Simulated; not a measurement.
# Direct or indirect: MgBr2 sheet (P-3m1)

```xyz
3
Lattice="3.8842 0.0000 0.0000 1.9421 3.3638 0.0000 0.0000 0.0000 18.0100" Properties=species:S:1:pos:R:3 pbc="T T T"
Br    3.8842    2.2425    7.4981
Br    1.9421    1.1213   10.5119
Mg    0.0000    0.0000    9.0050
```

Method: PBE, independent particles, without spin-orbit coupling, line width 0.1 eV (Gaussian). The band structure gives a fundamental gap of 4.76 eV. The spectrum of vertical transitions near the edge:

| E (eV) | absorbance (%), E ∥ xy |
| --- | --- |
| 4.32 | 0.00 |
| 4.44 | 0.00 |
| 4.56 | 0.01 |
| 4.68 | 0.34 |
| 4.80 | 1.79 |
| 4.92 | 2.45 |
| 5.04 | 2.39 |
| 5.16 | 2.35 |
| 5.28 | 2.34 |
| 5.40 | 2.35 |
| 5.52 | 2.35 |
| 5.64 | 2.37 |
| 5.76 | 2.42 |
| 5.88 | 2.55 |
| 6.00 | 2.89 |

Q: Is the gap direct or indirect, and about where do vertical transitions set in?

A: Direct: the band path has its least direct gap at the fundamental one, 4.76 eV, and the curves rise from there. Lines are broadened by 0.1 eV, which spreads the edge.

Note: cells built here by substitution need not match a known phase.

Measured cost of the runs behind these results (PBE, MgBr2, 3 atoms, k-mesh 7×7×1, cutoff 420 eV), all on 4 threads of AMD EPYC 7R13 (Zen 3), shared host:

| run | dense mesh | wall time |
| --- | --- | --- |
| cell relaxation | – | 5.3 s |
| SCF and bands | – | 2 s |
| SCF and optical response | 18×18×1 | 19 s |

[Logs are printed without paths, hosts, clocks, repeated set-up lines and the standing remarks that a program may print on its own settings, such as how far it seeks lower states.]
